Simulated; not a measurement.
# CdCu2GeSe4 (I-42m): given cell or relaxed cell?, part 2 of 2

Wanted: the change of the gap of CdCu2GeSe4 (I-42m) on relaxing cell and ions.

r2SCAN, HSE06 and G0W0, plane waves, PAW. Known limits of the many-body steps: not at the basis limit; mesh may overstate the screening; screening runs away on this mesh; d shell near the gap, gap tends to lie low; no spin-orbit coupling; coarse k mesh.

So far. Step 4 (r2SCAN at the relaxed cell): The gap is direct, at Γ. Step 5 (HSE06 at the relaxed cell): The gap stands +0.69 eV against r2SCAN.

In doubt: one-shot GW on d or f shells is unsure (steps 6, 7), so the values of those runs are not to be relied on.

**6. G0W0 at the relaxed cell**

Now the one-shot GW correction: screening in the RPA, then the self-energy of the levels asked for. This step takes PAW set soft_1 files.

This step: G0W0 on r2SCAN, plane waves, PAW; PAW set soft_1.

The input, input.yaml:

```yaml
crystal:
  lattice:
    - [-2.8870059544, 2.8870059544, 5.5399002604]
    - [2.8870059544, -2.8870059544, 5.5399002604]
    - [2.8870059544, 2.8870059544, -5.5399002604]
  atoms:
    - { symbol: Cd, position: [0.0, 0.0, 0.0] }
    - { symbol: Cu, position: [0.25, 0.75, 0.5] }
    - { symbol: Cu, position: [0.75, 0.25, 0.5] }
    - { symbol: Ge, position: [0.5, 0.5, 0.0] }
    - { symbol: Se, position: [0.4046598502, 0.4046598502, 0.5388935272] }
    - { symbol: Se, position: [0.5953401498, 0.1342336771, 0.0] }
    - { symbol: Se, position: [0.8657663229, 0.8657663229, 0.4611064728] }
    - { symbol: Se, position: [0.1342336771, 0.5953401498, 0.0] }
kpoints:
  mp_grid: { grid: [4, 4, 4] }
hamiltonian:
  xc: r2scan
  pseudopotentials: { kind: paw, paw: { folder: soft_1 } }
scf:
  occupations: { method: fixed }
gw:
  n_empty_bands: 432
  ecut_chi: 102
  qp_bands: [v2, c2]
  qp_kpoints: band_edges
  screening: { model: contour_deformation }
```

Started as:

```console
$ dft run input.yaml --threads 24 --pin off --max-ram 82944MiB --backend cuda --events-out ev --progress --plain --runs-dir out --devices 1 --max-vram 78GiB
```

Numbers of over 12 decimals in the logs are rounded to 6 here.

The program printed:

```text
GPUs: using 1 of 1 available (devices: 1).
[...]
Crystal: 8 atoms, lattice volume = 184.696 Å³
Basis set: ecut = 500 eV, 4709 PW (Γ), exchange–correlation on 216×216×216 points (64 copies of the dense FFT grid, shifted against one another)
Bands: 82, of which v1, the nominal top of the filled ones, is band 68 counted from 1 (67 counted from 0)
Symmetry: 8 space group operations
[...]
k-points: 13 of 64 (time reversal used)
[...]
1    69      9.7127   -13.6321    -3.0893   -17.0107  0.7081    10.0124    10.0020  root
     1    70     11.0345   -10.2650    -3.8363   -14.2657  0.7167    11.2016    11.1988  root
[...]
9    67      7.5542   -34.1675     5.8448   -28.3184  0.6265     7.5500     7.5500  root
     9    68      8.0755   -33.2943     5.1828   -28.1130  0.6504     8.0770     8.0770  root
     9    69     10.0620   -16.0015    -2.7471   -19.0733  0.6960    10.4007    10.3867  root
     9    70     11.0043    -9.4030    -3.6875   -13.1710  0.7208    11.0854    11.0848  root
[key lines of the parts left out:]
SCF converged after 11 iterations
```

Wall time 21 s (1 × NVIDIA GB200 (shared by 2 runs) with 24 threads of Arm Neoverse V2, shared host); peak memory 3.2 GiB; 63 s of CPU time.

This step gave:

| Quantity | Value |
| --- | --- |
| bands summed | 500 |
| RPA ε∞ on this mesh (eigenvalues) | 297.2, 297.2, 396.7 |
| plane waves in the screening matrix | 437 |
| G0W0 gap on the mesh | 0.3071 eV |
| k of the valence top | 0, 0, 0 |
| k of the conduction bottom | 0, 0, 0 |
| starting gap on the mesh | 0.1545 eV |
| least direct G0W0 gap on the computed points | 0.3071 eV |

The gap on the mesh goes from 0.15 eV to 0.31 eV, a correction of +0.15 eV. Between the two edge states, bare exchange in place of the xc potential would open the gap by 7.46 eV, and correlation takes back 7.31 eV.

**7. G0W0 at the given cell**

The input, input.yaml:

```yaml
crystal:
  lattice:
    - [-2.8741, 2.8741, 5.52665]
    - [2.8741, -2.8741, 5.52665]
    - [2.8741, 2.8741, -5.52665]
  atoms:
    - { symbol: Cd, position: [0.0, 0.0, 0.0] }
    - { symbol: Cu, position: [0.25, 0.75, 0.5] }
    - { symbol: Cu, position: [0.75, 0.25, 0.5] }
    - { symbol: Ge, position: [0.5, 0.5, 0.0] }
    - { symbol: Se, position: [0.4042, 0.4042, 0.541] }
    - { symbol: Se, position: [0.5958, 0.1368, 0.0] }
    - { symbol: Se, position: [0.8632, 0.8632, 0.459] }
    - { symbol: Se, position: [0.1368, 0.5958, 0.0] }
kpoints:
  mp_grid: { grid: [4, 4, 4] }
hamiltonian:
  xc: r2scan
  pseudopotentials: { kind: paw, paw: { folder: soft_1 } }
scf:
  occupations: { method: fixed }
gw:
  n_empty_bands: 427
  ecut_chi: 102
  qp_bands: [v2, c2]
  qp_kpoints: band_edges
  screening: { model: contour_deformation }
```

The program printed:

```text
GPUs: using 1 of 1 available (devices: 1).
[...]
Crystal: 8 atoms, lattice volume = 182.610 Å³
Basis set: ecut = 500 eV, 4661 PW (Γ), exchange–correlation on 216×216×216 points (64 copies of the dense FFT grid, shifted against one another)
Bands: 82, of which v1, the nominal top of the filled ones, is band 68 counted from 1 (67 counted from 0)
Symmetry: 8 space group operations
[...]
k-points: 13 of 64 (time reversal used)
[...]
1    69      9.9809   -13.3802    -3.1825   -16.8546  0.7040    10.2875    10.2728  root
     1    70     11.2494   -10.3412    -3.8506   -14.3724  0.7100    11.4346    11.4298  root
[...]
9    67      7.7139   -34.2926     5.8598   -28.4080  0.6248     7.6891     7.6892  root
     9    68      8.2378   -33.4217     5.2022   -28.2034  0.6470     8.2217     8.2217  root
     9    69     10.3416   -15.5788    -2.8732   -18.7799  0.6930    10.6895    10.6695  root
     9    70     11.1945    -9.4563    -3.6879   -13.2367  0.7145    11.2880    11.2870  root
[key lines of the parts left out:]
SCF converged after 13 iterations
```

It took 23 s on 1 × NVIDIA GB200 (shared by 2 runs) with 24 threads; peak memory 3.3 GiB; 67 s of CPU time.

This step gave:

| Property | Result |
| --- | --- |
| bands summed | 495 |
| RPA ε∞ on this mesh (eigenvalues) | 85.09, 85.09, 93.94 |
| plane waves in the screening matrix | 437 |
| G0W0 gap on the mesh | 0.4396 eV |
| k of the valence top | 0, 0, 0 |
| k of the conduction bottom | 0, 0, 0 |
| starting gap on the mesh | 0.2433 eV |
| least direct G0W0 gap on the computed points | 0.4396 eV |

The gap on the mesh goes from 0.24 eV to 0.44 eV, a correction of +0.20 eV. Between the two edge states, bare exchange in place of the xc potential would open the gap by 7.95 eV, and correlation takes back 7.75 eV.

**8. Together**

G0W0 rows are gaps on the mesh, lowered by the amount that the mesh misses the start's edges, a rough step that assumes the same correction there.

```tsv
level	given cell (eV)	relaxed cell (eV)	change (eV)
r2SCAN	0.25	0.16	−0.09
HSE06	-	0.85	-
G0W0@r2SCAN	0.44	0.31	−0.13
```

**9. Outcome**

```yaml
volume_change: +1.1 %
r2scan_given_cell: 0.25 eV
r2scan_relaxed_cell: 0.16 eV
hse06_relaxed_cell: 0.85 eV
g0w0_r2scan_relaxed_cell: 0.31 eV
g0w0_r2scan_given_cell: 0.44 eV
known_limits: not at the basis limit; mesh may overstate the screening; d shell near the gap, gap tends to lie low; no spin-orbit coupling; coarse k mesh
```

Relaxation changes the volume by +1.1 % and the gap by −0.09 eV (r2SCAN) and −0.13 eV (G0W0@r2SCAN). Bands and cutoff are finite, so the gap is not at the basis limit. The miss can reach some tenths of an eV and take either sign; the mesh is an error of its own. The 4×4×4 mesh is coarse for this cell (its supercell is 27 Å along the shortest edge). The RPA ε∞ on it, from the r2SCAN start, is 85.09 and 93.94; such meshes misread the long-range screening, most where the gap is narrow. The RPA ε∞ on this mesh reaches over 25; with a narrow direct gap a coarse mesh can overstate it, and the correction is then too small. A d shell, filled or nearly so, lies near the gap. One-shot GW converges very slowly in bands there, not always from below, and on a semilocal start the gap tends to come out low; starts rich in exact exchange can overshoot instead. The many-body steps are scalar-relativistic: spin-orbit coupling is not in them.

[Paths, hosts, dates, memory and timing lines, banners, echoed tables and standing remarks are left out of the program output.]

[Logs are printed without paths, hosts, clocks, repeated set-up lines and the standing remarks that a program may print on its own settings, such as how far it seeks lower states.]

[Runs of the session that timed out or met a known fault of the program may be left out.]

[Cells called generated may have been cut or substituted from an entry of the Crystallography Open Database or the Materials Project.]

[Hosts, paths, dates, database ids (printed as entryN), source tags and the programs' standing remarks are cut or masked in the printed files.]
